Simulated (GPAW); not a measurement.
# Calculated records

**A GW chain in GPAW: MoSe2 (P6_3/mmc)**

Symmetry: P6_3/mmc, No. 194, hexagonal system. The conventional cell has a = 3.288 Å, b = 3.288 Å, c = 12.900 Å, α = 90.00°, β = 90.00°, γ = 120.00°. Nearest to Mo lie 6 Se at 2.49 Å. Nearest to Se lie 3 Mo at 2.49 Å. Farther neighbours and most contacts between anions are not listed.

- method: DFT, PBE, plane waves, PAW (and 1 further level or step)
- program: GPAW 26.7.0
- settings of one run: cutoff 450 eV, GPAW PAW setups 1.2.1 data release, 6×6×1 k-mesh, nbands 284
- cost: 4 runs, 4.4 min in all on 4 MPI ranks of Intel Xeon Platinum 8259CL at 2.50GHz (Skylake/Cascade Lake), shared host (the runs of this entry)
- notes: The database entry behind the starting cell has ideal inner coordinates that were not refined. The cell and positions come from the Crystallography Open Database and are kept as given unless a step says otherwise. Limits: no spin-orbit coupling. Bands and cutoff are finite, so the gap is not at the basis limit. The miss can reach some tenths of an eV and take either sign; the mesh is an error of its own. The 6×6×1 mesh is coarse for this cell, which bears on the long-range parts of exchange and screening.
- PBE gap: 0.87 eV, indirect
- G0W0 gap on the mesh: 1.45 eV
- GW settings: 6×6×1 mesh, 274 bands, screening to 100 eV, Godby-Needs plasmon pole
- known limits: not at the basis limit; no spin-orbit coupling; coarse k mesh

G0W0 moves the gap on the mesh from 0.87 eV to 1.45 eV (+0.58 eV), with Z of 0.78 and 0.77 at the edges. Only 2 of the mesh's irreducible points were corrected, so a valley elsewhere could overtake.

[Runs of the session that timed out or met a known fault of the program may be left out.]

[Hosts, paths, dates, database ids (printed as entryN), source tags and the programs' standing remarks are cut or masked in the printed files.]
